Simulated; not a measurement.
# Charge state −1 of Lu_Al in AlN (P6_3mc)

One charge state (−1) of a substitutional impurity in AlN (P6_3mc), run in a cell of 72 host atoms with 1 Al taken out and 1 Lu put in.

Program: an electronic-structure code. Level of theory: plane-wave PAW DFT, r2SCAN; relaxation and single points of a defect supercell at fixed charge in a uniform background. Results are calculated unless marked as measured.

### Step 1. The structure

The cell holds 72 atoms: 35 Al, 36 N and 1 Lu. Cell: a = 9.320 Å, b = 9.320 Å, c = 9.956 Å, α = 90.0°, β = 90.0°, γ = 120.0°. It derives from AlN (space group P6_3mc). Nearest the centre at fractional (0.444, 0.556, 0.500): Lu34 at 0.00 Å, N11 at 1.89 Å, N43 at 1.89 Å, N35 at 1.89 Å, N40 at 1.90 Å, Al9 at 3.07 Å, Al13 at 3.07 Å, Al41 at 3.07 Å. The cell carries charge −1.

As a file:

```xyz
72
Lattice="9.3196 0.0000 0.0000 -4.6598 8.0710 0.0000 0.0000 0.0000 9.9565" Properties=species:S:1:pos:R:3 pbc="T T T"
Al    1.5533    0.8968    2.4852
Al    0.0000    1.7936    4.9743
N     1.5533    0.8968    4.3848
N     0.0000    1.7936    1.8957
Al    1.5533    0.8968    7.4634
Al    0.0000    1.7936    9.9525
N     1.5533    0.8968    9.3631
N     0.0000    1.7936    6.8739
Al    0.0000    3.5871    2.4852
Al   -1.5533    4.4839    4.9743
N     0.0000    3.5871    4.3848
N    -1.5533    4.4839    1.8957
Al    0.0000    3.5871    7.4634
Al   -1.5533    4.4839    9.9525
N     0.0000    3.5871    9.3631
N    -1.5533    4.4839    6.8739
Al   -1.5533    6.2774    2.4852
Al   -3.1065    7.1742    4.9743
N    -1.5533    6.2774    4.3848
N    -3.1065    7.1742    1.8957
Al   -1.5533    6.2774    7.4634
Al   -3.1065    7.1742    9.9525
N    -1.5533    6.2774    9.3631
N    -3.1065    7.1742    6.8739
Al    4.6598    0.8968    2.4852
Al    3.1065    1.7936    4.9743
N     4.6598    0.8968    4.3848
N     3.1065    1.7936    1.8957
Al    4.6598    0.8968    7.4634
Al    3.1065    1.7936    9.9525
N     4.6598    0.8968    9.3631
N     3.1065    1.7936    6.8739
Al    3.1065    3.5871    2.4852
Lu    1.5533    4.4839    4.9743
N     3.1065    3.5871    4.3848
N     1.5533    4.4839    1.8957
Al    3.1065    3.5871    7.4634
Al    1.5533    4.4839    9.9525
N     3.1065    3.5871    9.3631
N     1.5533    4.4839    6.8739
Al    1.5533    6.2774    2.4852
Al    0.0000    7.1742    4.9743
N     1.5533    6.2774    4.3848
N     0.0000    7.1742    1.8957
Al    1.5533    6.2774    7.4634
Al    0.0000    7.1742    9.9525
N     1.5533    6.2774    9.3631
N     0.0000    7.1742    6.8739
Al    7.7663    0.8968    2.4852
Al    6.2130    1.7936    4.9743
N     7.7663    0.8968    4.3848
N     6.2130    1.7936    1.8957
Al    7.7663    0.8968    7.4634
Al    6.2130    1.7936    9.9525
N     7.7663    0.8968    9.3631
N     6.2130    1.7936    6.8739
Al    6.2130    3.5871    2.4852
Al    4.6598    4.4839    4.9743
N     6.2130    3.5871    4.3848
N     4.6598    4.4839    1.8957
Al    6.2130    3.5871    7.4634
Al    4.6598    4.4839    9.9525
N     6.2130    3.5871    9.3631
N     4.6598    4.4839    6.8739
Al    4.6598    6.2774    2.4852
Al    3.1065    7.1742    4.9743
N     4.6598    6.2774    4.3848
N     3.1065    7.1742    1.8957
Al    4.6598    6.2774    7.4634
Al    3.1065    7.1742    9.9525
N     4.6598    6.2774    9.3631
N     3.1065    7.1742    6.8739
```

The host's dielectric constants go in as inputs: (4.49, 4.49, 4.72) for the electrons alone, (8.15, 8.15, 9.65) with the ions, computed on the host (DFPT, PBEsol, on the r2SCAN cell), and a cell off the functional's own equilibrium shifts the ionic part.

The cell's shortest repeat is 9.3 Å.

The total moment is held at 1 μB.

### Step 2. Relaxation, r2SCAN

Each atom starts 0.05 Å or so off its site in a random direction: a symmetric start keeps its symmetry, and would miss off-centre moves and Jahn–Teller distortions. Forces are taken at one point at (¼, ¼, ¼). The cell holds 1 electron more than the neutral one, with a uniform background that keeps it neutral on the whole. The electron count is odd, so at least one spin is unpaired; this run locks the moment at 1 μB.

Contents of qm1_M1.relax/input.yaml:

```yaml
crystal:
  lattice:
    - [9.31956554, 9.0e-08, 0.0]
    - [-4.65978284, 8.07098046, 0.0]
    - [0.0, 0.0, 9.95647772]
  atoms:
    - { symbol: Al, position: [0.22222222, 0.11111111, 0.24960167] }
    - { symbol: Al, position: [0.11111111, 0.22222222, 0.49960167] }
    - { symbol: "N", position: [0.22222222, 0.11111111, 0.44039833] }
    - { symbol: "N", position: [0.11111111, 0.22222222, 0.19039833] }
    - { symbol: Al, position: [0.22222222, 0.11111111, 0.74960167] }
    - { symbol: Al, position: [0.11111111, 0.22222222, 0.99960167] }
    - { symbol: "N", position: [0.22222222, 0.11111111, 0.94039833] }
    - { symbol: "N", position: [0.11111111, 0.22222222, 0.69039833] }
    - { symbol: Al, position: [0.22222222, 0.44444444, 0.24960167] }
    - { symbol: Al, position: [0.11111111, 0.55555556, 0.49960167] }
    - { symbol: "N", position: [0.22222222, 0.44444444, 0.44039833] }
    - { symbol: "N", position: [0.11111111, 0.55555556, 0.19039833] }
    - { symbol: Al, position: [0.22222222, 0.44444444, 0.74960167] }
    - { symbol: Al, position: [0.11111111, 0.55555556, 0.99960167] }
    - { symbol: "N", position: [0.22222222, 0.44444444, 0.94039833] }
    - { symbol: "N", position: [0.11111111, 0.55555556, 0.69039833] }
    - { symbol: Al, position: [0.22222222, 0.77777778, 0.24960167] }
    - { symbol: Al, position: [0.11111111, 0.88888889, 0.49960167] }
    - { symbol: "N", position: [0.22222222, 0.77777778, 0.44039833] }
    - { symbol: "N", position: [0.11111111, 0.88888889, 0.19039833] }
    - { symbol: Al, position: [0.22222222, 0.77777778, 0.74960167] }
    - { symbol: Al, position: [0.11111111, 0.88888889, 0.99960167] }
    - { symbol: "N", position: [0.22222222, 0.77777778, 0.94039833] }
    - { symbol: "N", position: [0.11111111, 0.88888889, 0.69039833] }
    - { symbol: Al, position: [0.55555556, 0.11111111, 0.24960167] }
    - { symbol: Al, position: [0.44444444, 0.22222222, 0.49960167] }
    - { symbol: "N", position: [0.55555556, 0.11111111, 0.44039833] }
    - { symbol: "N", position: [0.44444444, 0.22222222, 0.19039833] }
    - { symbol: Al, position: [0.55555556, 0.11111111, 0.74960167] }
    - { symbol: Al, position: [0.44444444, 0.22222222, 0.99960167] }
    - { symbol: "N", position: [0.55555556, 0.11111111, 0.94039833] }
    - { symbol: "N", position: [0.44444444, 0.22222222, 0.69039833] }
    - { symbol: Al, position: [0.55555556, 0.44444444, 0.24960167] }
    - { symbol: Lu, position: [0.44444444, 0.55555556, 0.49960167] }
    - { symbol: "N", position: [0.55555556, 0.44444444, 0.44039833] }
    - { symbol: "N", position: [0.44444444, 0.55555556, 0.19039833] }
    - { symbol: Al, position: [0.55555556, 0.44444444, 0.74960167] }
    - { symbol: Al, position: [0.44444444, 0.55555556, 0.99960167] }
    - { symbol: "N", position: [0.55555556, 0.44444444, 0.94039833] }
    - { symbol: "N", position: [0.44444444, 0.55555556, 0.69039833] }
    - { symbol: Al, position: [0.55555556, 0.77777778, 0.24960167] }
    - { symbol: Al, position: [0.44444444, 0.88888889, 0.49960167] }
    - { symbol: "N", position: [0.55555556, 0.77777778, 0.44039833] }
    - { symbol: "N", position: [0.44444444, 0.88888889, 0.19039833] }
    - { symbol: Al, position: [0.55555556, 0.77777778, 0.74960167] }
    - { symbol: Al, position: [0.44444444, 0.88888889, 0.99960167] }
    - { symbol: "N", position: [0.55555556, 0.77777778, 0.94039833] }
    - { symbol: "N", position: [0.44444444, 0.88888889, 0.69039833] }
    - { symbol: Al, position: [0.88888889, 0.11111111, 0.24960167] }
    - { symbol: Al, position: [0.77777778, 0.22222222, 0.49960167] }
    - { symbol: "N", position: [0.88888889, 0.11111111, 0.44039833] }
    - { symbol: "N", position: [0.77777778, 0.22222222, 0.19039833] }
    - { symbol: Al, position: [0.88888889, 0.11111111, 0.74960167] }
    - { symbol: Al, position: [0.77777778, 0.22222222, 0.99960167] }
    - { symbol: "N", position: [0.88888889, 0.11111111, 0.94039833] }
    - { symbol: "N", position: [0.77777778, 0.22222222, 0.69039833] }
    - { symbol: Al, position: [0.88888889, 0.44444444, 0.24960167] }
    - { symbol: Al, position: [0.77777778, 0.55555556, 0.49960167] }
    - { symbol: "N", position: [0.88888889, 0.44444444, 0.44039833] }
    - { symbol: "N", position: [0.77777778, 0.55555556, 0.19039833] }
    - { symbol: Al, position: [0.88888889, 0.44444444, 0.74960167] }
    - { symbol: Al, position: [0.77777778, 0.55555556, 0.99960167] }
    - { symbol: "N", position: [0.88888889, 0.44444444, 0.94039833] }
    - { symbol: "N", position: [0.77777778, 0.55555556, 0.69039833] }
    - { symbol: Al, position: [0.88888889, 0.77777778, 0.24960167] }
    - { symbol: Al, position: [0.77777778, 0.88888889, 0.49960167] }
    - { symbol: "N", position: [0.88888889, 0.77777778, 0.44039833] }
    - { symbol: "N", position: [0.77777778, 0.88888889, 0.19039833] }
    - { symbol: Al, position: [0.88888889, 0.77777778, 0.74960167] }
    - { symbol: Al, position: [0.77777778, 0.88888889, 0.99960167] }
    - { symbol: "N", position: [0.88888889, 0.77777778, 0.94039833] }
    - { symbol: "N", position: [0.77777778, 0.88888889, 0.69039833] }
  host:
    repeats: [3, 3, 2]
    atoms:
      - { symbol: Al, position: [0.66666667, 0.33333333, 0.49920333] }
      - { symbol: Al, position: [0.33333333, 0.66666667, 0.99920333] }
      - { symbol: "N", position: [0.66666667, 0.33333333, 0.88079667] }
      - { symbol: "N", position: [0.33333333, 0.66666667, 0.38079667] }
total_charge: -1
basis:
  ecutwfc: 500
  xc_grid: 2
hamiltonian:
  xc: r2scan
  pseudopotentials: { kind: paw, paw: { folder: soft_1 } }
kpoints:
  mp_grid: { grid: [1, 1, 1], shift: [0.25, 0.25, 0.25] }
magnetization:
  spin_polarized: true
  initial_magnetization: 1
  spin_locking: { lock_magnetization: hard }
scf:
  occupations: { method: fixed }
  max_iter: 100
output:
  forces: true
  charged_corrections:
    epsilon: [4.49, 4.49, 4.72]
    static_epsilon: [8.15, 8.15, 9.65]
    defect_position: [0.444444, 0.555556, 0.499602]
relax:
  f_tol: 0.02
  max_steps: 80
  random_displacement: { amplitude: 0.05, seed: 2179 }
checkpoint:
  write: "../qm1_M1.relax.run"
  compress: false
  write_wavefunctions: true
  write_every: 100000
```

Launch:

```console
$ dft run input.yaml --threads 4 --pin off --max-ram 7536MiB --backend cpu --events-out ev --progress --plain --runs-dir out
```

Numbers of over 12 decimals in the logs are rounded to 6 here.

What it wrote:

```text
[... repeated set-up lines and file paths are left out, and long positions are rounded to six places ...]
Warning: This run holds its total moment fixed (magnetization.spin_locking.lock_magnetization: hard) and mixes its density by anderson or broyden (scf.mixing.algorithm, typed or taken by auto). [...]
Engine: dft, aarch64-unknown-linux-gnu
Pseudopotentials: kind: paw
Pseudopotential: Al, paw, valence charge 3, recommended cutoff 500 eV (meta_gga), soft_1/Al.paw
Pseudopotential: N, paw, valence charge 5, recommended cutoff 500 eV (meta_gga), soft_1/N.paw
Pseudopotential: Lu, paw, valence charge 25, recommended cutoff 500 eV (meta_gga), soft_1/Lu.paw
Functional definition: r2SCAN
  parameter k0 = 0.174
  parameter k1 = 0.065
  parameter a1 = 4.9479
  exchange = r2scan_x(k0 = k0, k1 = k1, a1 = a1)
  correlation = r2scan_c
Crystal: 72 atoms, lattice volume = 748.907 Å³
Basis set: ecut = 500 eV, 18913 PW (Γ), exchange–correlation on 144×144×150 points (8 copies of the dense FFT grid, shifted against one another)
Bands: 228, of which v1, the nominal top of the filled ones, is band 156 counted from 1 (155 counted from 0)
Symmetry: 1 space group operations
k-points: 1
Non-local potential: Al, projectors of the file, l = 0: 2, l = 1: 2, l = 2: 1
Non-local potential: N, projectors of the file, l = 0: 2, l = 1: 2, l = 2: 1
Non-local potential: Lu, projectors of the file, l = 0: 3, l = 1: 2, l = 2: 2, l = 3: 3
PAW form: soft (Blöchl's): semilocal exchange-correlation on the pseudo side does not see the compensation charge
PAW frozen core: Al, regenerated for the run's functional (the file was generated under x = pbe(κ = 0.804, μ = 0.219515), c = pbe(β = 0.066725))
PAW frozen core: N, regenerated for the run's functional (the file was generated under x = pbe(κ = 0.804, μ = 0.219515), c = pbe(β = 0.066725))
PAW frozen core: Lu, regenerated for the run's functional (the file was generated under x = pbe(κ = 0.804, μ = 0.219515), c = pbe(β = 0.066725))
PAW one-centre angular grid: Al, 302 points (default); XC on 160 Gauss nodes
PAW one-centre angular grid: N, 302 points (default); XC on 160 Gauss nodes
PAW one-centre angular grid: Lu, 974 points (default); XC on 160 Gauss nodes
Initial density: superposition of atomic densities (chi_scale 0.1, normalization cell, long waves kept (reshape's long-wave potential 0.52 eV rms))
Starting moments: Σ|m| = 1 μB on 72 of 72 sites
Initial wavefunctions: pseudopotential atomic-orbital guess
Functional: x = r2scan, c = r2scan; τ floored in thin density (d = 2e-4 eV/Å³)
SCF iter   1: F=—  HF=-47662.207386 eV  |F-HF|=—  |Δ(HF+E_count)|=         —  Δρ=6.90e-2 (↑6.90e-2 ↓6.71e-2)  dr2=2.14e2  dr2_τ=5.07e0  dr2_m=2.08e-1  M=1.000 μB ∫|m|=1.014 μB  β_m=1.20  ethr=3.10e-3  ⟨swp⟩=5.0  Hψ=1505  notcnv=0  defer=136
preconditioner: auto → Resta (q_TF=auto, 2.357 Å⁻¹)  ε∞=3.4  [insulator: Δε(μ)=0.025 eV  Ē_g=15.288 eV  n_scr=162 (ndim 8)  ℏωp=23.6 eV  f_vac=0.000  ε∞_Penn≈3.4]
spin=Collinear: Resta preconditioning applied to the charge; magnetization (m = ρ↑ − ρ↓) channel mixes plain (no charge-response kernel on spin).
SCF iter   2: F=—  HF=-47620.066612 eV  |F-HF|=—  |Δ(HF+E_count)|=    4.21e1  Δρ=3.74e-2 (↑3.61e-2 ↓3.74e-2)  dr2=6.70e1  dr2_τ=3.43e-1  dr2_m=2.25e-2  M=1.000 μB ∫|m|=1.090 μB  β_m=1.20  ethr=3.10e-3  ⟨swp⟩=4.0  Hψ=921  notcnv=0  defer=137  κ⁻¹=1.0e0(r=1)
SCF iter   3: F=—  HF=-47610.399523 eV  |F-HF|=—  |Δ(HF+E_count)|=    9.67e0  Δρ=1.81e-2 (↑1.81e-2 ↓1.75e-2)  dr2=5.07e0  dr2_τ=9.38e-2  dr2_m=1.11e-1  M=1.000 μB ∫|m|=1.165 μB  β_m=1.20  ethr=3.10e-3  ⟨swp⟩=4.0  Hψ=809  notcnv=0  defer=139  κ⁻¹=7.6e-2(r=2)
SCF iter   4: F=—  HF=-47611.372084 eV  |F-HF|=—  |Δ(HF+E_count)|=   9.73e-1  Δρ=1.26e-2 (↑1.25e-2 ↓1.26e-2)  dr2=2.55e0  dr2_τ=3.35e-2  dr2_m=7.26e-3  M=1.000 μB ∫|m|=1.130 μB  β_m=1.20  ethr=1.63e-3  ⟨swp⟩=2.0  Hψ=792  notcnv=0  defer=136  κ⁻¹=5.8e-3(r=3)
SCF iter   5: F=—  HF=-47611.714304 eV  |F-HF|=—  |Δ(HF+E_count)|=   3.42e-1  Δρ=4.83e-3 (↑4.83e-3 ↓4.13e-3)  dr2=3.88e-1  dr2_τ=5.38e-3  dr2_m=1.35e-2  M=1.000 μB ∫|m|=1.148 μB  β_m=1.20  ethr=8.19e-4  ⟨swp⟩=3.0  Hψ=645  notcnv=0  defer=141  κ⁻¹=2.5e-3(r=4)
SCF iter   6: F=—  HF=-47611.791091 eV  |F-HF|=—  |Δ(HF+E_count)|=   7.68e-2  Δρ=2.02e-3 (↑2.00e-3 ↓2.02e-3)  dr2=1.02e-1  dr2_τ=8.57e-4  dr2_m=4.57e-4  M=1.000 μB ∫|m|=1.124 μB  β_m=1.20  ethr=1.25e-4  ⟨swp⟩=2.0  Hψ=787  notcnv=0  defer=141  κ⁻¹=5.1e-4(r=5)
SCF iter   7: F=—  HF=-47611.786876 eV  |F-HF|=—  |Δ(HF+E_count)|=   4.22e-3  Δρ=1.08e-3 (↑1.08e-3 ↓9.43e-4)  dr2=2.43e-2  dr2_τ=1.83e-4  dr2_m=3.03e-4  M=1.000 μB ∫|m|=1.119 μB  β_m=1.20  ethr=3.27e-5  ⟨swp⟩=3.5  Hψ=642  notcnv=0  defer=141  κ⁻¹=1.3e-4(r=6)
SCF iter   8: F=—  HF=-47611.784653 eV  |F-HF|=—  |Δ(HF+E_count)|=   2.22e-3  Δρ=5.26e-4 (↑5.26e-4 ↓5.01e-4)  dr2=9.07e-3  dr2_τ=5.60e-5  dr2_m=3.97e-5  M=1.000 μB ∫|m|=1.121 μB  β_m=1.20  ethr=7.80e-6  ⟨swp⟩=3.5  Hψ=643  notcnv=0  defer=141  κ⁻¹=2.6e-5(r=7)
SCF iter   9: F=—  HF=-47611.783811 eV  |F-HF|=—  |Δ(HF+E_count)|=   8.42e-4  Δρ=2.69e-4 (↑2.69e-4 ↓2.51e-4)  dr2=2.03e-3  dr2_τ=1.47e-5  dr2_m=1.92e-5  M=1.000 μB ∫|m|=1.121 μB  β_m=1.20  ethr=2.92e-6  ⟨swp⟩=2.5  Hψ=788  notcnv=0  defer=141  κ⁻¹=4.2e-6(r=8)
[...]
relax step  11: F+E_penalty+E_count = -47616.92707354 eV  Δ(F+E_penalty+E_count) = -1.359e-3 eV  max|allowed force component| = 5.067e-3 eV/Å  Δτ_max = 0.0046 Å  (9 SCF iters, accepted)
NSCF: frozen V_eff on 1 k-points
the band table was solved once a step of the walk had ended and its energy, with any forces and stress, was formed, with the checks that follow a solve (2339 applications of the Hamiltonian). They found nothing against the state; [...]
iter 1 solved again at ethr=3.37e-12 eV; its pass at ethr=3.10e-3 eV (dr2=1.05e-8 eV) is discarded
SCF iter   1: F=—  HF=-47616.927074 eV  |F-HF|=—  |Δ(HF+E_count)|=         —  Δρ=9.46e-7 (↑9.40e-7 ↓9.46e-7)  dr2=1.04e-8  dr2_τ=1.86e-10  dr2_m=5.04e-11  M=1.000 μB ∫|m|=1.085 μB  β_m=1.20  ethr=3.37e-12  ⟨swp⟩=3.0  Hψ=1576  notcnv=0
SCF iter   2: F=-47616.927074 eV  HF=-47616.927074 eV  |F-HF|=9.09e-10  |Δ(HF+E_count)|=  9.97e-10  Δρ=6.34e-7 (↑6.32e-7 ↓6.34e-7)  dr2=5.39e-9  dr2_τ=8.20e-11  dr2_m=3.00e-12  M=1.000 μB ∫|m|=1.085 μB  ethr=3.35e-12  ⟨swp⟩=2.0  Hψ=775  notcnv=0
SCF 12 converged in 2 iterations: F = -47616.927074 eV  dr2 = 5.39e-9
NSCF: frozen V_eff on 1 k-points
the band table was solved once a step of the walk had ended and its energy, with any forces and stress, was formed, with the checks that follow a solve (1604 applications of the Hamiltonian). They found nothing against the state; [...]
SCF converged after 2 iterations
Stability not checked: this state was not tested for a lower state beside it, because the mixer in use, unlike msr1, does not test its closes by its own steps (another_mixer; see scf.mixing.algorithm and scf.lower_state_search)
Magnetization: 1.0000 μB (156.0000 up, 155.0000 down)
Absolute magnetization: 1.0899 μB (∫|ρ↑−ρ↓|, with the PAW one-centre terms)
Spin contamination: 0.0030 ħ² per cell (⟨S²⟩ above its minimum at these occupations)
Per-site moments (μB) at R_I (Å): [(-1.8989804454506424e-5, 0.775726), (0.000928812, 0.762189), (0.000731062, 0.777181), [... 69 left out ...]
Free energy (F): -47616.927074 eV
Harris-Foulkes:  -47616.927074 eV  (|F-HF|=9.09e-10)
Internal energy: -47616.927074 eV  (E = F + TS)
E sigma→0 (E₀):  -47616.927074 eV
Fermi energy:    11.686001 (↑ 11.686001, ↓ 7.533949) eV
--- Per-component energies (eV) ---
  E_band       = 427.063855
  E_kinetic    = 6115.887503
  E_local      = -17213.350254  (includes V_loc(G=0)·N_el)
  E_nonlocal   = 2239.253360
  E_hartree    = 7084.551186
  E_xc         = -3655.859122
  E_vxc        = -4524.942734  (∫ρ·V_xc dr)
  E_paw        = -28736.064353  (= ΣΔE_a)
  E_vpaw       = -601.366096  (= ΣTr[D̂ρ^β])
  E_aug_tail   = 0.000302  (compensation charges beyond the density's cutoff)
  E_vtau       = 242.481214  (kinetic-family band-sum trace: ∫τ·v_τ [+ j·A + Jᵃ·Aᵃ] dr)
  E_ewald      = -13448.850684
  E_core_change = -2.495012  (= ΣΔE_core)
  E_smearing   = -0.000000  (= −TS)
  E_closure    = 0.000000  (closes the sum)
  E_deformation_potential = -17.696646  (in the stress; not in F)
  Σ components = -47616.927074   (vs F -47616.927074, Δ=0.00e0)
--- Forces (eV/Å), atoms counted from 1 ---
  atom   1  Al    -0.00044176     0.00040843     0.00205741
  atom   2  Al    -0.00061850     0.00104715     0.00229813
  [... 6 atoms left out ...]
  atom   9  Al    -0.00192807    -0.00047772     0.00445574
  [... 1 atom left out ...]
  atom  11  N     -0.00273285     0.00110605     0.00068875
  [... 1 atom left out ...]
  atom  13  Al     0.00424886     0.00187437    -0.00085849
  [... 20 atoms left out ...]
  atom  34  Lu    -0.00019407    -0.00245250    -0.00139982
  atom  35  N     -0.00327674     0.00171092    -0.00039201
  [... 1 atom left out ...]
  atom  37  Al    -0.00423803     0.00187371    -0.00062703
  [... 2 atoms left out ...]
  atom  40  N     -0.00014476    -0.00021213     0.00172578
  atom  41  Al     0.00005329     0.00239922     0.00148822
  [... 1 atom left out ...]
  atom  43  N     -0.00079252    -0.00155110     0.00340505
  [... 1 atom left out ...]
  atom  45  Al    -0.00274192    -0.00361311     0.00067684
  [... 27 atoms left out ...]
  max |Σ_I F_I| component: 9.77e-3 eV/Å
--- Charged-cell corrections in eV (Makov–Payne, q = -1.000 e, ε = [8.150, 8.150, 9.650]) ---
  F (periodic)     = -47616.927074  (uncorrected; the corrections below are reported, never added to it)
  E_corr1          = +0.262777  (monopole, q²α_M/2ε̄L, of the cell on which ε is isotropic)
  F Makov-Payne    = -47616.664296  (F + E_corr1; no measured alignment; for a localised charge, not one spread in a band: unchecked)
  no potential alignment in this run, which stands beside a crystal: run the host's input off dft write-host-input, and read the two finished runs by dft place-levels (neither reads a slab, a wire or a sheet, whose cell leaves a vacuum)
--- Band table (eV) ---
  k-point 0 ↑: bands = ["-46.6671", "-17.1205", "-17.0826", "-16.9677", [... 220 left out ...] "18.2032", "18.2841", "18.4345", "18.5242"]
  k-point 0 ↓: bands = ["-46.6010", "-17.0633", "-17.0353", "-16.7949", [... 220 left out ...] "18.2359", "18.3057", "18.4612", "18.5444"]
--- Relaxed structure (11 steps of the walk, 9 accepted, 0 SCFs on fresh bases) ---
  F+E_penalty+E_count = -47616.92707354 eV   max|allowed force component| = 5.067e-3 eV/Å
  atoms:
    - { symbol: Al, position: [0.222301, 0.110538, 0.249623] }
    - { symbol: Al, position: [0.104394, 0.217629, 0.499239] }
    [... 6 atoms left out ...]
    - { symbol: Al, position: [0.215778, 0.441009, 0.247413] }
    [... 1 atom left out ...]
    - { symbol: N, position: [0.194918, 0.430821, 0.433302] }
    [... 1 atom left out ...]
    - { symbol: Al, position: [0.219169, 0.442670, 0.755796] }
    [... 20 atoms left out ...]
    - { symbol: Lu, position: [0.452579, 0.559497, 0.496182] }
    - { symbol: N, position: [0.564438, 0.425357, 0.425677] }
    [... 1 atom left out ...]
    - { symbol: Al, position: [0.558146, 0.445426, 0.754921] }
    [... 2 atoms left out ...]
    - { symbol: N, position: [0.441833, 0.553795, 0.714307] }
    - { symbol: Al, position: [0.557554, 0.783579, 0.242425] }
    [... 1 atom left out ...]
    - { symbol: N, position: [0.564606, 0.805922, 0.425891] }
    [... 1 atom left out ...]
    - { symbol: Al, position: [0.558288, 0.778933, 0.754856] }
    [... 27 atoms left out ...]
```

Run time: 5.6 min. Hardware: 4 threads of Arm Neoverse V2, shared host; peak memory 2.8 GiB.

(Continued in part 2 of 2.)

[Logs are printed without paths, hosts, clocks, repeated set-up lines and the standing remarks that a program may print on its own settings, such as how far it seeks lower states.]

[Hosts, paths, dates, database ids (printed as entryN), source tags and the programs' standing remarks are cut or masked in the printed files.]

[A defect's name tells the site on which it was built; relaxed atoms can leave that site.]

[For some hosts the program warned that the k-mesh of the response run may be too coarse for force constants and the static dielectric constant; such warnings are not shown here.]
